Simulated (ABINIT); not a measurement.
Two runs on BaLiF3 (Pm-3m).

```xyz
5
Lattice="3.9886 0.0000 0.0000 0.0000 3.9886 0.0000 0.0000 0.0000 3.9886" Properties=species:S:1:pos:R:3 pbc="T T T"
Ba    0.0000    0.0000    0.0000
Li    1.9943    1.9943    1.9943
F     0.0000    1.9943    1.9943
F     1.9943    1.9943    0.0000
F     1.9943    0.0000    1.9943
```

The cell and positions are those that the Materials Project relaxed with its own functionals (PBE, PBE+U or r2SCAN), kept fixed. Spin-orbit coupling is left out unless a run names it.

The first (ABINIT, G0W0 on LDA, norm-conserving files, 2×2×2 mesh, 43 bands, screening to 87.1 eV, Godby-Needs plasmon pole) moved the gap on the mesh from 6.55 eV to 10.29 eV.

What gap does the second give (ABINIT, QSGW on LDA, norm-conserving files, 2×2×2 mesh, 43 bands, screening to 87.1 eV, Godby-Needs plasmon pole, carried to self-consistency)?

11.55 eV, that is +1.26 eV from the first. Updating levels and orbitals weakens the screening, and without vertex terms the gap overshoots.

The 2×2×2 mesh is coarse for this cell, which bears on the long-range parts of exchange and screening.

This is the ideal cubic cell; many perovskites, halides above all, are cubic only on average, and local tilts or off-centring can widen the gap.

Measured cost of this study's runs, whether or not they are used above (ABINIT, LDA, BaLiF3, 5 atoms, cutoff 36 Ha), all on 4 MPI ranks of Arm Neoverse V2, shared host:

| run | k-mesh | bands | screening cutoff | frequencies | runs | wall time |
| --- | --- | --- | --- | --- | --- | --- |
| SCF | 6×6×6 | – | – | – | 1 | 19 s |
| states at fixed density | 2×2×2 | 47 | – | – | 1 | 7.5 s |
| screening | 2×2×2 | 43 | 3.2 Ha | plasmon pole | 1 | 4.1 s |
| G0W0 self-energy | 2×2×2 | 43 | 3.2 Ha | plasmon pole | 1 | 2.8 s |
| QSGW self-energy, one cycle | 2×2×2 | 43 | 3.2 Ha | plasmon pole | 4 | 9.5 to 9.7 s each |
| screening, one cycle | 2×2×2 | 43 | 3.2 Ha | plasmon pole | 6 | 2.9 to 3.7 s each |

Each time is that of one step. Some steps read the files of earlier runs, which need not all be listed here.

[Paths, hosts, dates, memory and timing lines, banners, echoed tables and standing remarks are left out of the program output.]

[Logs are printed without paths, hosts, clocks, repeated set-up lines and the standing remarks that a program may print on its own settings, such as how far it seeks lower states.]

[Runs of the session that timed out or met a known fault of the program may be left out.]

[Hosts, paths, dates, database ids (printed as entryN), source tags and the programs' standing remarks are cut or masked in the printed files.]

[G0W0 gaps are taken among the corrected bands and points alone; a level outside them can change the order at an edge.]

[Where the unnamed code stands beside ABINIT at settings called matched, ABINIT's density can come from a denser mesh and the files from another edition; pairs whose starting gaps differed by over 0.03 eV were left out, so agreement reads better than it is.]
